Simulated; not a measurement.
# Bands by layer and vacuum level of the (210) face of CsCl-type SnSb (slab Sn6Sb5), part 2 of 3

Aim: the bands that angle-resolved photoemission would see on the (210) face of CsCl-type SnSb (slab Sn6Sb5), and the vacuum level.

DFT, PBEsol, plane-wave PAW, default files, scalar-relativistic (the session's first sound run).

So far, work function, upper face (eV): step 3 (relaxation) 4.01.

## Step 4: Bands by layer (continued)

Sums over each group's atoms; a table of it gives point samples, which can step over narrow peaks. The DOS of the group by E, zero at the Fermi level; 7 of 21 lines; values in states/eV:

| E (eV) | middle: Sb 5p | other layers: Sn 5p | middle: Sb 5s | middle: Sn 5p | other layers: Sn 5s | middle: Sn 5s | layer 2: Sb 5p |
| --- | --- | --- | --- | --- | --- | --- | --- |
| -29 | 0.00843 | 0.0145 | 0.00145 | 0.0195 | 0.00349 | 0.00415 | 0.00290 |
| -28 | 0 | 0 | 0 | 0 | 0 | 0 | 0 |
| -27 | 0 | 0 | 0 | 0 | 0 | 0 | 0 |
| -26 | 0 | 0 | 0 | 0 | 0 | 0 | 0 |
| -25 | 0 | 0 | 0 | 0 | 0 | 0 | 0 |
| -24 | 0 | 0 | 0 | 0 | 0 | 0 | 0 |
| -23 | 0 | 0 | 0 | 0 | 0 | 0 | 0 |
| -22 | 9.3e-4 | 1.0e-4 | 3.9e-4 | 2.0e-4 | 2.4e-5 | 4.4e-5 | 1.4e-4 |
| -21 | 7.9e-5 | 2.6e-5 | 1.5e-5 | 2.2e-5 | 6.4e-6 | 5.1e-6 | 2.6e-5 |
| -20 | 0 | 0 | 0 | 0 | 0 | 0 | 0 |
| -19 | 0 | 0 | 0 | 0 | 0 | 0 | 0 |
| -18 | 0 | 0 | 0 | 0 | 0 | 0 | 0 |
| -17 | 0 | 0 | 0 | 0 | 0 | 0 | 0 |
| -16 | 0 | 0 | 0 | 0 | 0 | 0 | 0 |
| -15 | 0 | 0 | 0 | 0 | 0 | 0 | 0 |
| -14 | 0 | 0 | 0 | 0 | 0 | 0 | 0 |
| -13 | 0 | 9.6e-6 | 1.3e-4 | 1.9e-6 | 2.5e-5 | 6.1e-5 | 2.7e-6 |
| -12 | 0.0878 | 0.0825 | 0.557 | 0.125 | 0.103 | 0.198 | 0.0231 |
| -11 | 0.132 | 0.114 | 0.701 | 0.210 | 0.0872 | 0.0983 | 0.0363 |
| -10 | 0.232 | 0.211 | 1.16 | 0.283 | 0.131 | 0.0891 | 0.0558 |
| -9 | 0.254 | 0.0847 | 0.626 | 0.0924 | 0.118 | 0.232 | 0.0549 |
| -8 | 0.517 | 0.0965 | 0.687 | 0.125 | 0.373 | 0.639 | 0.112 |
| -7 | 0.664 | 0.145 | 0.579 | 0.202 | 1.19 | 0.675 | 0.144 |
| -6 | 0.145 | 0.0541 | 0.179 | 0.111 | 0.600 | 0.361 | 0.0641 |
| -5 | 0.248 | 0.0835 | 0.00663 | 0.173 | 0.0155 | 0.0137 | 0.0525 |
| -4 | 1.77 | 0.542 | 0.0853 | 0.952 | 0.132 | 0.0628 | 0.450 |
| -3 | 2.12 | 0.824 | 0.237 | 1.00 | 0.334 | 0.228 | 0.582 |
| -2 | 1.68 | 0.849 | 0.252 | 0.440 | 0.198 | 0.302 | 0.745 |
| -1 | 1.47 | 0.895 | 0.222 | 0.591 | 0.148 | 0.237 | 0.641 |
| 0 | 1.37 | 1.13 | 0.195 | 1.10 | 0.0854 | 0.109 | 0.462 |
| 1 | 1.53 | 1.39 | 0.175 | 1.19 | 0.0991 | 0.107 | 0.622 |
| 2 | 1.47 | 1.51 | 0.155 | 1.26 | 0.0846 | 0.0955 | 0.627 |
| 3 | 1.56 | 1.46 | 0.0931 | 1.20 | 0.0748 | 0.0515 | 0.395 |

Simulated valence spectra by photon energy, shown to 13 eV, since a deeper line would dwarf them at some energies; the 100 % can be that line's tail at the edge; this run's widths, added to any smearing of the DOS itself: Gaussian 0.3 eV, Lorentzian 0.2 eV plus 0.05 an eV of depth. Table of intensity by binding energy, zero at the Fermi level; values in % of the maximum within 13 eV:

```
binding energy (eV)  21.2 eV  60 eV  150 eV  1486.7 eV  5414.7 eV
               -1.0     3.28   18.3    3.53       7.66       4.24
               -0.5     7.11   20.1    6.02       11.2       7.33
                0.0     47.5   31.4    30.6       46.4       38.2
                0.5     86.8   43.1    55.5       81.0       68.9
                1.0     92.2   46.3    62.7       89.4       77.7
                1.5     85.1   46.4    61.8       85.8       75.2
                2.0     96.9   51.2    70.8       97.2       85.6
                2.5     93.0   51.8    69.2       94.8       83.4
                3.0     93.0   53.5    71.3       97.3       85.8
                3.5     77.4   48.8    56.2       80.2       69.1
                4.0     72.8   48.1    51.1       74.9       63.5
                4.5     48.6   43.7    39.1       56.0       47.2
                5.0     21.7   39.8    28.4       37.6       32.5
                5.5     13.4   47.4    50.3       52.7       53.6
                6.0     14.7   55.6    69.1       67.3       70.6
                6.5     20.0   66.7    94.7       88.5       94.4
                7.0     23.5   69.9    96.8       92.6       97.9
                7.5     23.5   68.0    84.8       85.7       89.0
                8.0     20.1   67.0    75.5       78.9       81.2
                8.5     16.4   65.9    63.5       68.6       68.9
                9.0     14.2   67.7    58.8       65.2       64.5
                9.5     14.3   72.7    62.7       69.7       69.1
               10.0     13.9   76.2    60.8       68.9       67.2
               10.5     11.3   77.2    49.9       60.1       55.8
               11.0     7.93   80.7    45.6       57.1       51.2
               11.5        -   85.9    44.0       56.3       49.1
               12.0        -   89.7    34.4       48.4       38.7
               12.5        -   93.9    21.8       37.9       24.8
```

Maxima picked by a test of local sharpness, so broad peaks and shoulders can be missing; peaks within 0.45 eV of a curve's cut are left out. Valence peaks, by row:

```
photon energy (eV)  binding energy (eV)  height (% of the maximum within 13 eV)  main shell  its share (%)
              21.2                 2.85                                    96.4       Sb 5p          64.42
              21.2                 1.85                                   98.58       Sb 5p          64.97
              21.2                 0.75                                     100       Sb 5p          59.81
                60                29.05                                    7948       Sb 4d          98.75
                60                21.55                                   13068       Sn 4d          99.24
                60                  6.9                                   70.21       Sn 4d          40.29
                60                  2.9                                   54.12       Sn 4d          36.61
                60                  1.9                                   51.53       Sn 4d           34.7
                60                  0.8                                   47.62       Sn 4d          33.98
               150                29.05                                   409.8       Sb 4d          98.62
               150                21.55                                   704.4       Sn 4d          99.16
               150                  9.7                                   63.85       Sb 5s          68.77
               150                  6.8                                     100       Sn 5s          67.59
               150                 2.85                                   73.39       Sb 5p          34.96
               150                 1.85                                   72.46       Sb 5p          36.99
               150                  0.8                                    65.8       Sb 5p          38.11
              1487                 29.1                                    2278       Sb 4d          98.99
              1487                21.55                                    3003       Sn 4d          99.03
              1487                 9.75                                   71.13       Sb 5s          53.06
              1487                 6.85                                   94.08       Sn 5s           52.5
              1487                 2.85                                     100       Sb 5p          43.79
              1487                 1.85                                   99.04       Sb 5p          45.25
              1487                  0.8                                   94.62       Sb 5p          44.49
              5415                 29.1                                   598.8       Sb 4d             99
              5415                21.55                                   751.6       Sn 4d          98.88
              5415                  9.7                                   70.39       Sb 5s          67.28
              5415                  6.8                                     100       Sn 5s          61.03
              5415                 2.85                                   88.21       Sb 5p          41.76
              5415                 1.85                                   87.45       Sb 5p          43.02
              5415                  0.8                                   81.81       Sb 5p          43.22
```

The planar mean, electrostatic potential oscillates, so the rows of the table below give means over windows of 1.88 Å about each position, cut where the curve ends. Its maxima inside the range that stand out by 2 % of the span (Å: eV): 7.7: -4.06, 9.5: -1.90, 11.3: -1.90, 13.2: -4.06. Its minima: 7.1: -5.13, 8.2: -5.00, 10.4: -6.09, 12.6: -5.00, 13.7: -5.13.

From the Fermi level. Table of planar mean, electrostatic potential by z; means over each step:

| z (Å) | planar mean, electrostatic potential (eV) |
| --- | --- |
| 0.94 | 3.99 |
| 2.82 | 3.97 |
| 4.70 | 2.37 |
| 6.58 | -3.44 |
| 8.46 | -4.04 |
| 10.34 | -3.98 |
| 12.22 | -3.86 |
| 14.10 | -3.80 |
| 15.98 | 2.08 |
| 17.86 | 3.96 |
| 19.74 | 3.99 |

Sums over each group's atoms; left-over states aren't shared out by site. Site centres, by row:

```
       group  element  shell  occupied states  centre of occupied part (eV)  centre up to the window's top (eV)
     layer 1       Sn     5s            1.805                        -6.374                              -5.742
     layer 1       Sn     5p             2.16                        -3.203                             -0.2354
     layer 1       Sn     4d            9.996                        -21.51                              -21.51
     layer 2       Sb     5s            1.806                        -8.349                               -7.52
     layer 2       Sb     5p            3.123                        -3.285                              -1.199
     layer 2       Sb     4d            9.997                        -29.02                              -29.01
     layer 3       Sn     5s            1.784                        -6.332                              -5.611
     layer 3       Sn     5p            2.231                         -3.74                             -0.6652
     layer 3       Sn     4d            9.996                        -21.51                               -21.5
      middle       Sb     5s            5.365                        -8.354                              -7.503
      middle       Sb     5p            9.307                        -3.791                               -1.58
      middle       Sb     4d            29.99                         -29.1                              -29.09
      middle       Sn     5s            3.563                        -6.334                              -5.643
      middle       Sn     5p             4.43                        -4.324                               -1.02
      middle       Sn     4d            19.99                        -21.55                              -21.55
other layers       Sn     5s            3.588                        -6.353                              -5.677
other layers       Sn     5p            4.391                        -3.476                             -0.4431
other layers       Sn     4d            19.99                        -21.51                              -21.51
other layers       Sb     5s            1.806                        -8.349                               -7.52
other layers       Sb     5p            3.123                        -3.285                              -1.199
other layers       Sb     4d            9.997                        -29.02                              -29.01
```

The spectra weight each projected shell by its atomic cross section (Dirac–Hartree–Slater) and angular factor, for unpolarised light with the analyser at 90° from the beam. Broadening, on top of any smearing of the DOS itself: a Gaussian of 0.3 eV and a Lorentzian of 0.2 eV plus 0.05 times the binding energy (full widths), Fermi edge at 300 K. Each atom is damped by exp[−depth/(λ cos θ)], θ = 60° from the normal, λ from the universal curve. Curves are cut 10 eV under the photon energy, above any shell that the free atom's threshold puts out of reach, or at the lower edge of the window: 11.2 eV at 21.2 eV, 30 eV at 60 eV, 30 eV at 150 eV, 30 eV at 1486.7 eV and 30 eV at 5414.7 eV. Dipole terms alone, which is rough above 3 keV; no background, satellites or final-state effects.

How the area divides among the shells (%):

```
shell  21.2 eV  60 eV  150 eV  1486.7 eV  5414.7 eV
Sn 5s      0.2    0.2     9.1        1.8        7.3
Sn 5p     36.3    0.1     3.3        1.3        3.4
Sn 4d      0.0   62.2    47.8       53.2       42.8
Sb 5s      0.3    0.1     7.9        1.8        7.3
Sb 5p     63.1    0.1     4.6        2.0        5.5
Sb 4d      0.0   37.2    27.3       39.8       33.7
```

Cross sections used, in Mb an electron:

```csv
shell,21.2 eV,60 eV,150 eV,1486.7 eV,5414.7 eV
Sn 5s,0.0091,0.050,0.020,6.1e-4,5.4e-5
Sn 5p,0.64,0.028,0.0077,3.7e-4,2.2e-5
Sn 4d,-,4.0,0.036,0.0037,7.0e-5
Sb 5s,0.016,0.056,0.023,7.3e-4,6.4e-5
Sb 5p,0.97,0.038,0.010,5.0e-4,3.0e-5
Sb 4d,-,4.8,0.035,0.0043,8.5e-5
```

Regions along c: top from 12.2 to 19.0 Å, middle from 8.7 to 12.2 Å.

States with weight above 0.08 nearest the zero at X of the zone, within the window kept, -8.0 to 3.3 eV (levels that the program groups as degenerate share a row):

```
E (eV)  weight, total  weight, top  weight, middle
 -1.47           1.00         0.38            0.24
 -0.84           1.00         0.26            0.48
 -0.77           1.00         0.33            0.33
 -0.57           1.00         0.33            0.35
 -0.19           1.00         0.32            0.35
 -0.12           1.00         0.29            0.41
  0.60           1.00         0.34            0.31
  1.12           1.00         0.39            0.22
  1.14           1.00         0.38            0.24
  1.35           1.00         0.34            0.33
```

States with weight above 0.08 nearest the zero at Γ of the zone, within the window kept, -8.0 to 3.3 eV (levels that the program groups as degenerate share a row):

```csv
E (eV),"weight, total","weight, top","weight, middle"
-1.59,1.00,0.28,0.45
-0.96,1.00,0.38,0.25
-0.83,1.00,0.39,0.21
-0.17,1.00,0.23,0.54
0.06,1.00,0.41,0.17
0.37,1.00,0.31,0.38
0.58,1.00,0.43,0.13
1.08,1.00,0.36,0.27
1.34,1.00,0.38,0.23
1.42,1.00,0.23,0.54
```

States with weight above 0.08 nearest the zero at Y of the zone, within the window kept, -8.0 to 3.3 eV (levels that the program groups as degenerate share a row):

| E (eV) | weight, total | weight, top | weight, middle |
| --- | --- | --- | --- |
| -0.35 | 1.00 | 0.36 | 0.27 |
| -0.35 | 1.00 | 0.35 | 0.30 |
| 0.42 | 1.00 | 0.12 | 0.76 |
| 0.46 | 1.00 | 0.35 | 0.30 |
| 0.70 | 1.00 | 0.37 | 0.25 |
| 0.74 | 1.00 | 0.36 | 0.29 |
| 0.84 | 1.00 | 0.42 | 0.16 |
| 1.17 | 1.00 | 0.38 | 0.25 |
| 1.83 | 1.00 | 0.44 | 0.12 |
| 1.88 | 1.00 | 0.39 | 0.23 |

States with weight above 0.08 nearest the zero at S of the zone, within the window kept, -8.0 to 3.3 eV (levels that the program groups as degenerate share a row):

```csv
E (eV),"weight, total","weight, top","weight, middle"
-0.95,1.00,0.38,0.23
-0.81,1.00,0.39,0.22
-0.66,1.00,0.26,0.49
-0.46,1.00,0.43,0.14
0.59,1.00,0.31,0.38
0.75,1.00,0.37,0.26
0.81,1.00,0.30,0.40
0.88,1.00,0.33,0.33
1.06,1.00,0.29,0.41
1.16,1.00,0.37,0.25
```

The largest force component on a free atom is 0.107 eV/Å, so the geometry isn't quite at rest for these settings. At the Fermi level the DOS is 6.71 states/eV a cell, and on the broadened curves Sn 5p holds 51 % of the total there.

## Step 5: With spin–orbit coupling

This step: DFT, PBEsol, plane-wave PAW, default files, with spin-orbit coupling.

Spin–orbit coupling splits and shifts levels of heavy atoms, so the bands are solved again with spinors.

The input, input.yaml:

```yaml
crystal:
  lattice:
    - [3.502, 0.0, 0.0]
    - [0.0, 7.8307100572, 0.0]
    - [0.0, 0.0, 20.8307100572]
  atoms:
    - { symbol: Sn, position: [0.5, 0.0983711621, 0.7196295555] }
    - { symbol: Sb, position: [1.0, 0.7912642244, 0.671949304] }
    - { symbol: Sn, position: [0.5, 0.4676392791, 0.6304255495] }
    - { symbol: Sb, position: [1.0, 0.1300526824, 0.5987498423] }
    - { symbol: Sn, position: [0.5, 0.816878058, 0.537592142] }
    - { symbol: Sb, position: [1.0, 0.516878058, 0.5] }
    - { symbol: Sn, position: [0.5, 0.216878058, 0.462407858] }
    - { symbol: Sb, position: [1.0, 0.9037034336, 0.4012501577] }
    - { symbol: Sn, position: [0.5, 0.5661168369, 0.3695744505] }
    - { symbol: Sb, position: [1.0, 0.2424918916, 0.328050696] }
    - { symbol: Sn, position: [0.5, -0.0646150461, 0.2803704445] }
kpoints:
  mp_grid: { grid: [10, 6, 1] }
  band_path:
    path:
      - [0.5, 0.0, 0.0]
      - [0.0, 0.0, 0.0]
      - [0.0, 0.5, 0.0]
      - [0.5, 0.5, 0.0]
      - [0.5, 0.0, 0.0]
    npoints: 15
scf:
  occupations: { method: fermi_dirac, width: 0.05 }
  n_extra_bands: 38
hamiltonian:
  xc: pbesol
  pseudopotentials: { kind: paw_fr }
output:
  forces: true
  write_potential: true
  volumetric_format: []
  fatbands: true
magnetization:
  noncollinear: true
  spin_orbit: true
```

Command:

```sh
> dft run input.yaml --threads 4 --pin off --max-ram 14336MiB --backend cpu --events-out ev --progress --plain --runs-dir out
```

Run time: 36 min. Hardware: 4 threads of Arm Neoverse V1, shared host; peak memory 9.1 GiB; 2.4 h of CPU time.

This step gave:

* free energy: -67760.8301 eV
* energy at zero smearing: -67760.8054 eV
* smearing term TS: 0.04947 eV
* Fermi energy: 3.899 eV
* work function, upper face: 3.987 eV
* work function, lower face: 3.987 eV

The electronic bands at the labelled points (eV, zero at the Fermi level; # counts the bands kept):

```csv
point,#19,#20,#29,#30,#31,#32,#33,#34
X,-1.85,-1.85,-0.21,-0.21,-0.11,-0.11,0.61,0.61
0.53 of the way,-1.28,-1.28,0.03,0.03,0.15,0.15,0.57,0.57
Γ,-0.22,-0.22,1.24,1.24,1.48,1.48,1.82,1.82
0.53 of the way,0.10,0.10,1.24,1.24,1.61,1.61,1.95,1.95
Y,0.41,0.41,1.26,1.26,1.80,1.80,1.92,1.92
0.53 of the way,-1.66,-1.66,0.53,0.53,0.77,0.77,0.86,0.86
S,-1.98,-1.98,-0.80,-0.80,-0.63,-0.63,-0.47,-0.47
0.47 of the way,-1.76,-1.76,-0.29,-0.29,-0.19,-0.19,0.22,0.22
X,-1.85,-1.85,-0.21,-0.21,-0.11,-0.11,0.61,0.61
```

Side by side:

| quantity | this run | base run | difference |
| --- | --- | --- | --- |
| work function, upper face (eV) | 3.9873 | 3.9921 | -0.00480 |
| work function, lower face (eV) | 3.9873 | 3.9921 | -0.00480 |

Of the bands kept, 16 cross the Fermi level on this path (spinor bands, one electron each).

[end of part 2 of 3]

[Logs are printed without paths, hosts, clocks, repeated set-up lines and the standing remarks that a program may print on its own settings, such as how far it seeks lower states.]

[Hosts, paths, dates, database ids (printed as entryN), source tags and the programs' standing remarks are cut or masked in the printed files.]

[Maps of the electrostatic potential energy from the program leave out the sawtooth potential of an applied field or a dipole correction, so their vacuum need not be flat; work functions include it.]
